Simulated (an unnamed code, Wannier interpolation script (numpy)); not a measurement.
# AlIr: Hall response under strain, part 2 of 2

Aim: follow the Hall conductivities of AlIr as the cell is strained.

unnamed code; PBEsol, plane waves, spinors with spin–orbit coupling; Wannier interpolation.

So far, spin Hall conductivity: step 4 (sums over the zone) 237.

## Step 7: Berry-phase sums

Level of this step: Wannier interpolation of PBEsol plane-wave DFT on spinors with spin-orbit coupling, PAW potentials; rigid bands, intrinsic parts (Wannier interpolation script (numpy)).

The script again builds its own model from the overlaps and sums it.

Contents of berry.in:

```
seed = w
model = projections
fermi_energy = 18.24604
temperature = 300
threads = 2
electrons = 12
meshes = 25 25 20  50 50 40  75 75 60
reduce_mesh = true
outer_window = 6.41 61.42
frozen_window = 6.41 21.25
subspace_iterations = 15
spread_steps = 150
start = atomic
broadening = 0.05
bands_file = bands.tsv
path = 0 0 0  0 0.5 0  0.5 0.5 0  0 0 0  0 0 0.5  0 0.5 0.5
check_window = 1.5
```

Launch:

```bash
$ python berry.py berry.in
```

Numbers of over 12 decimals in the logs are rounded to 6 here.

Output:

```text
Wannier interpolation of Berry-phase quantities

 bands 76, functions 26, k-points 100 (5 5 4), neighbours 6
 states in the outer window: 56 to 66; frozen: 12 to 16
 subspace: Omega_I = 20.7508 A^2 after 15 iterations; least singular value of the projections 8.55e-02; spread descent 150 steps; share on the trial orbitals 0.9822
 total spread 26.8126 A^2
   n      centre (A)                     spread (A^2)
   1    0.3151    0.3709    0.2308     1.0529
   2    0.4286    0.2652    0.2007     1.0516
   3    0.0640    0.0506   -0.4637     1.0919
   4    0.0205    0.0579   -0.4653     1.0961
   5   -0.5340    0.0853    0.0962     1.0477
   6   -0.4806    0.2059    0.1575     1.0505
[...]
sums are averaged over 32 operations of the point group (16 with time reversal)
 Fermi level of the model for 12 electrons at 300 K: 18.2123 eV (-34 meV from the typed one)

 bands on the path within 1.5 eV of the Fermi level: miss against the run's own, r.m.s. 4.7 meV, largest 21 meV (400 levels)
 model ready after 16 s

 anomalous Hall conductivity at the Fermi level (S/cm)
   mesh            T = 0: yz          zx          xy    |  T: yz          zx          xy       seconds   points summed
   25   25   20          0.0         0.0         0.0  |         0.0         0.0         0.0       8.1     12500
   50   50   40          0.0         0.0         0.0  |         0.0         0.0         0.0       8.1     12600
   75   75   60          0.0         0.0         0.0  |         0.0         0.0         0.0      18.4     28800
 mesh 25 25 20: spin Hall z:xy x:yz y:zx     128.7     754.9     811.1; orbital     790.1     509.9     955.3; Nernst   0.000   0.000   0.000
 mesh 50 50 40: spin Hall z:xy x:yz y:zx     131.9     704.8     761.1; orbital     778.5     527.8     957.4; Nernst   0.000   0.000   0.000
 mesh 75 75 60: spin Hall z:xy x:yz y:zx     127.4     686.0     743.0; orbital     776.5     534.4     956.4; Nernst   0.000   0.000   0.000
 largest part removed by the averaging on the shifted mesh 25 25 20 (noise of model and mesh): ahc 6, shc 20, ohc 57

 at the Fermi level, T = 300 K: states below 12.000, density of states 0.623 /eV a cell
[...]
plasma energies xx yy zz (eV):    5.198    5.198    6.536
[...]
spin Hall conductivity ((hbar/e) S/cm); rows current, columns field
   x         0.0        0.0        0.0
             0.0        0.0      686.0
             0.0     -743.0        0.0
   y         0.0        0.0     -686.0
             0.0        0.0        0.0
           743.0        0.0        0.0
   z         0.0      127.4        0.0
          -127.4        0.0        0.0
             0.0        0.0        0.0
 orbital (atom-centred) Hall conductivity ((hbar/e) S/cm); rows current, columns field
   x         0.0        0.0        0.0
             0.0        0.0      534.4
             0.0     -956.4        0.0
   y         0.0        0.0     -534.4
             0.0        0.0        0.0
           956.4        0.0        0.0
   z         0.0      776.5        0.0
          -776.5        0.0        0.0
             0.0        0.0        0.0
[...]
done after 51 s
```

Wall time 51 s (2 threads of Arm Neoverse V1, shared host); peak memory 0.33 GiB.

Counting electrons on the dense mesh moves the Fermi energy by -34 meV from the typed one; the mesh and smearing of the self-consistent run and the miss of the model all enter. All sums of the script use the moved value.

The model follows the run's bands within 1.5 eV of the Fermi energy to 4.7 meV r.m.s. and 21 meV at worst, inside the 50 and 400 meV that were set as limits.

On the meshes from coarse to fine the spin Hall component z:xy at 300 K reads 129, 132 and 127 (hbar/e) S/cm. The last step changes it by about 4 %.

## Step 8: The state with spin–orbit coupling, the unnamed code

The cell is changed (volume strain +0.030, counted from the unstrained cell), and the chain is run anew.

The cell differs from the one that the last finished run ended in (a 2.882 → 3.024 Å, b 2.882 → 3.024 Å, c 3.234 → 3.024 Å).

Contents of input.yaml:

```yaml
crystal:
  lattice:
    - [3.02420584, 0.0, 0.0]
    - [0.0, 3.02420584, 0.0]
    - [0.0, 0.0, 3.02420584]
  atoms:
    - { symbol: Al, position: [0.0, 0.0, 0.0] }
    - { symbol: Ir, position: [0.5, 0.5, 0.5] }
kpoints:
  mp_grid: { grid: [7, 7, 7] }
  band_path:
    path:
      - [0.0, 0.0, 0.0]
      - [0.0, 0.5, 0.0]
      - [0.5, 0.5, 0.0]
      - [0.0, 0.0, 0.0]
      - [0.5, 0.5, 0.5]
      - [0.0, 0.5, 0.0]
    npoints: 15
scf:
  occupations: { method: fermi_dirac, width: 0.05 }
  n_extra_bands: 16
  max_iter: 120
hamiltonian:
  xc: pbesol
magnetization:
  noncollinear: true
  spin_orbit: true
output:
  write_bands: true
  eigenvalues: true
checkpoint:
  write: ck
```

Launch:

```bash
$ dft run input.yaml --threads 2 --pin off --max-ram 5120MiB --backend cpu --events-out ev --progress --plain --runs-dir out
```

Output:

```text
[...]
Crystal: 2 atoms, lattice volume = 27.659 Å³
Basis set: ecut = 420 eV, 515 PW (Γ)
Bands: 36, of which v1, the nominal top of the filled ones, is band 20 counted from 1 (19 counted from 0)
Symmetry: 48 space group operations + 48 with time reversal
[...]
k-points: 20 of 343
Projection manifold: j_resolved (fully-relativistic pseudo-atomic orbitals)
[...]
k-point 0: bands = [... 16 lower, 16.2369, 16.2369, 16.9738, 16.9738, 21.6351, 21.6351, 22.6040, 22.6040, ... 12 higher]
  k-point 1: bands = [... 16 lower, 16.0358, 16.0358, 16.7503, 16.7503, 20.6717, 20.6717, 22.7514, 22.7514, ... 12 higher]
  k-point 2: bands = [... 16 lower, 15.3610, 15.3610, 16.7225, 16.7225, 18.8725, 18.8725, 24.3813, 24.3813, ... 12 higher]
  k-point 19: bands = [... 16 lower, 17.3702, 17.3702, 18.3615, 18.3615, 19.6502, 19.6502, 20.5033, 20.5033, ... 12 higher]
[key lines of the parts left out:]
SCF converged after 7 iterations
Magnetization: |M| = 0.0000 μB,  M = (+0.0000, +0.0000, +0.0000) μB
Free energy (F): -12356.623506 eV
Fermi energy:    18.195969 eV
```

Run time: 5.9 s. Hardware: 2 threads; peak memory 0.37 GiB; 11 s of CPU time.

Read from the output:

```
Fermi energy : 18.20 eV
```

The run, held to time reversal, converged; its Fermi energy lies at 18.20 eV on this program's zero.

## Step 9: The Wannier set

The Wannier step is made anew for this run.

Trial orbitals: Al 3s, Al 3p, Ir 6s, Ir 6p and Ir 5d (26 spinor functions). The windows are counted from the Fermi energy of the run before: outer to 43.2 eV above it, frozen to 3.0 eV.

input.yaml, the sections that differ from step 8:

```yaml
kpoints:
  mp_grid: { grid: [7, 7, 7] }
checkpoint:
  read: ck
output:
  wannier:
    kmesh: [5, 5, 5]
    projections:
      - { species: Al, l: s, shell: 3 }
      - { species: Al, l: p, shell: 3 }
      - { species: Ir, l: s, shell: 6 }
      - { species: Ir, l: p, shell: 6 }
      - { species: Ir, l: d, shell: 5 }
    seedname: w
    disentanglement: { window: [6.02, 61.38], frozen_window: [6.02, 21.2] }
# crystal, scf, hamiltonian, magnetization: as in step 8
```

Output:

```text
[...]
Crystal: 2 atoms, lattice volume = 27.659 Å³
Basis set: ecut = 420 eV, 515 PW (Γ)
Bands: 36, of which v1, the nominal top of the filled ones, is band 20 counted from 1 (19 counted from 0)
Symmetry: 48 space group operations + 48 with time reversal
[...]
k-points: 20 of 343
Projection manifold: j_resolved (fully-relativistic pseudo-atomic orbitals)
[...]
k-point 0: bands = [... 16 lower, 16.2368, 16.2368, 16.9738, 16.9738, 21.6351, 21.6351, 22.6040, 22.6040, ... 12 higher]
  k-point 1: bands = [... 16 lower, 16.0358, 16.0358, 16.7502, 16.7502, 20.6717, 20.6717, 22.7514, 22.7514, ... 12 higher]
  k-point 2: bands = [... 16 lower, 15.3609, 15.3609, 16.7225, 16.7225, 18.8725, 18.8725, 24.3813, 24.3813, ... 12 higher]
  k-point 19: bands = [... 16 lower, 17.3701, 17.3701, 18.3615, 18.3615, 19.6502, 19.6502, 20.5033, 20.5033, ... 12 higher]
[key lines of the parts left out:]
SCF converged after 3 iterations
Magnetization: |M| = 0.0000 μB,  M = (+0.0000, +0.0000, +0.0000) μB
Free energy (F): -12356.623506 eV
Fermi energy:    18.195934 eV
```

It took 14 s on 2 threads; peak memory 0.64 GiB.

The run wrote the overlaps, projections and energies for the next step.

## Step 10: Berry-phase sums

The script again builds its own model from the overlaps and sums it.

Contents of berry.in:

```
seed = w
model = projections
fermi_energy = 18.19597
temperature = 300
threads = 2
electrons = 12
meshes = 25 25 25  55 55 55  85 85 85
reduce_mesh = true
outer_window = 6.02 59.93
frozen_window = 6.02 21.20
subspace_iterations = 15
spread_steps = 150
start = atomic
broadening = 0.05
bands_file = bands.tsv
path = 0 0 0  0 0.5 0  0.5 0.5 0  0 0 0  0.5 0.5 0.5  0 0.5 0
check_window = 1.5
```

Launch:

```bash
$ python berry.py berry.in
```

Output:

```text
Wannier interpolation of Berry-phase quantities

 bands 74, functions 26, k-points 125 (5 5 5), neighbours 6
 states in the outer window: 56 to 64; frozen: 12 to 16
 subspace: Omega_I = 21.2041 A^2 after 15 iterations; least singular value of the projections 9.04e-02; spread descent 49 steps; share on the trial orbitals 0.9839
 total spread 35.3211 A^2
   n      centre (A)                     spread (A^2)
   1    0.0000    0.0000    0.0000     1.2777
   2    0.0000    0.0000    0.0000     1.2777
   3    0.0000    0.0000    0.0000     1.3565
   4    0.0000    0.0000    0.0000     1.3565
   5    0.0000    0.0000    0.0000     1.3566
   6    0.0000    0.0000    0.0000     1.3566
[...]
sums are averaged over 96 operations of the point group (48 with time reversal)
 Fermi level of the model for 12 electrons at 300 K: 18.2026 eV (+7 meV from the typed one)

 bands on the path within 1.5 eV of the Fermi level: miss against the run's own, r.m.s. 42.0 meV, largest 260 meV (390 levels)
 model ready after 10 s

 anomalous Hall conductivity at the Fermi level (S/cm)
   mesh            T = 0: yz          zx          xy    |  T: yz          zx          xy       seconds   points summed
   25   25   25          0.0         0.0         0.0  |         0.0         0.0         0.0      10.2     15625
   55   55   55          0.0         0.0         0.0  |         0.0         0.0         0.0       4.7      7000
   85   85   85          0.0         0.0         0.0  |         0.0         0.0         0.0      13.6     20625
 mesh 25 25 25: spin Hall z:xy x:yz y:zx     275.9     275.9     275.9; orbital    1321.5    1321.5    1321.5; Nernst   0.000   0.000   0.000
 mesh 55 55 55: spin Hall z:xy x:yz y:zx     277.8     277.8     277.8; orbital    1322.3    1322.3    1322.3; Nernst   0.000   0.000   0.000
 mesh 85 85 85: spin Hall z:xy x:yz y:zx     278.7     278.7     278.7; orbital    1320.2    1320.2    1320.2; Nernst   0.000   0.000   0.000
 largest part removed by the averaging on the shifted mesh 25 25 25 (noise of model and mesh): ahc 0, shc 16, ohc 92

 at the Fermi level, T = 300 K: states below 12.000, density of states 0.420 /eV a cell
[...]
plasma energies xx yy zz (eV):    3.907    3.907    3.907
[...]
spin Hall conductivity ((hbar/e) S/cm); rows current, columns field
   x         0.0        0.0        0.0
             0.0        0.0      278.7
             0.0     -278.7        0.0
   y         0.0        0.0     -278.7
             0.0        0.0        0.0
           278.7        0.0        0.0
   z         0.0      278.7        0.0
          -278.7        0.0        0.0
             0.0        0.0        0.0
 orbital (atom-centred) Hall conductivity ((hbar/e) S/cm); rows current, columns field
   x         0.0        0.0        0.0
             0.0        0.0     1320.2
             0.0    -1320.2        0.0
   y         0.0        0.0    -1320.2
             0.0        0.0        0.0
          1320.2        0.0        0.0
   z         0.0     1320.2        0.0
         -1320.2        0.0        0.0
             0.0        0.0        0.0
[...]
done after 39 s
```

The job ended after 39 s (2 threads; peak memory 0.38 GiB).

The model follows the run's bands within 1.5 eV of the Fermi energy to 42 meV r.m.s. and 260 meV at worst, inside the 50 and 400 meV that were set as limits.

On the meshes from coarse to fine the spin Hall component z:xy at 300 K reads 276, 278 and 279 (hbar/e) S/cm. The last step changes it by under 1 %, so at the Fermi energy the sum has settled for this model.

## Step 11: The runs together

```
                 run  spin Hall conductivity ((hbar/e) S/cm)  miss along the path near the Fermi energy, r.m.s. (eV)  core-minutes
          unstrained                                     237                                                  0.0494           2.0
 axial strain +0.080                                     127                                                 0.00466           2.9
volume strain +0.030                                     279                                                  0.0420           2.0
```

The runs together, line z:xy. The spin Hall conductivity, z:xy by shift of the Fermi energy, zero at the neutral filling; values in (hbar/e) S/cm:

| shift of the Fermi energy (eV) | unstrained | axial strain +0.080 | volume strain +0.030 |
| --- | --- | --- | --- |
| -1.50 | 153 | 174 | 187 |
| -1.40 | 133 | 146 | 163 |
| -1.35 | 125 | 126 | 153 |
| -1.25 | 111 | 85.7 | 137 |
| -1.20 | 106 | 71.5 | 131 |
| -1.10 | 96 | 69.7 | 121 |
| -1.00 | 89.3 | 62.7 | 114 |
| -0.95 | 87.2 | 59.3 | 112 |
| -0.85 | 85.8 | 54.3 | 111 |
| -0.75 | 88.3 | 50.9 | 115 |
| -0.70 | 92 | 50.4 | 119 |
| -0.60 | 105 | 47.6 | 134 |
| -0.55 | 116 | 45.1 | 145 |
| -0.45 | 149 | 30 | 184 |
| -0.35 | 221 | 31.6 | 264 |
| -0.30 | 267 | 56.2 | 310 |
| -0.20 | 313 | 82.6 | 349 |
| -0.10 | 281 | 110 | 318 |
| -0.05 | 259 | 120 | 298 |
| 0.00 | 237 | 127 | 279 |
| 0.05 | 216 | 130 | 260 |
| 0.10 | 195 | 130 | 243 |
| 0.20 | 158 | 122 | 215 |
| 0.30 | 130 | 106 | 200 |
| 0.35 | 120 | 97.5 | 196 |
| 0.45 | 96.5 | 79.1 | 196 |
| 0.55 | 79.2 | 59.7 | 203 |
| 0.60 | 74.2 | 49.6 | 205 |
| 0.70 | 70.9 | 29.8 | 184 |
| 0.75 | 77.6 | 19.4 | 171 |
| 0.85 | 86.6 | -1.7 | 153 |
| 0.95 | 84.3 | -17 | 134 |
| 1.00 | 80.3 | -17.8 | 125 |
| 1.10 | 69.7 | -10.2 | 105 |
| 1.20 | 56.1 | -22.7 | 84.3 |
| 1.25 | 48.4 | -38.8 | 73.1 |
| 1.35 | 29 | -89.2 | 42.5 |
| 1.40 | 14.2 | -114 | 22.9 |
| 1.50 | -26.9 | -165 | -20.6 |

The three components z:xy, x:yz and y:zx, in (ħ/e) S/cm:

| run | z:xy | x:yz | y:zx |
| --- | --- | --- | --- |
| unstrained | 237 | 237 | 237 |
| axial strain +0.080 | 127 | 686 | 743 |
| volume strain +0.030 | 279 | 279 | 279 |

## Step 12: What came out

```yaml
spin_hall_conductivity_z_xy_unstrained: 237 (hbar/e) S/cm
spin_hall_conductivity_z_xy_axial_strain_plus_0p080: 127 (hbar/e) S/cm
spin_hall_conductivity_z_xy_volume_strain_plus_0p030: 279 (hbar/e) S/cm
```

In words: The component that moves most, y:zx, spans 237 to 743 (ħ/e) S/cm over the 3 runs whose values stand, and z:xy spans 127 to 279. Atoms moved with the cell and were not relaxed. The key l_leaves_out is set in some of the runs alone, so the orbital Hall values in their logs rest on different operators. Some of the Wannier steps also ran the program's own minimisation, which adds to their cost and isn't used in the sums. Axial strain changes the main axis by the stated share at fixed volume. Only the intrinsic part is computed; wherever there are carriers, scattering adds side-jump and skew parts of either sign. The cell comes from a database of computed structures and need not be a phase that has been made.

[Logs and program files are shortened in this print: banners, set-up blocks, solver, clock and traceback lines can be left out without a mark of their own.]

[Logs are printed without paths, hosts, clocks, repeated set-up lines and the standing remarks that a program may print on its own settings, such as how far it seeks lower states.]

[Hosts, paths, dates, database ids (printed as entryN), source tags and the programs' standing remarks are cut or masked in the printed files.]

[Where a cell is said to come from a database of computed structures, the database is the Materials Project.]

[Lattice constants of own cells that a recipe calls measured were typed without a cited source.]
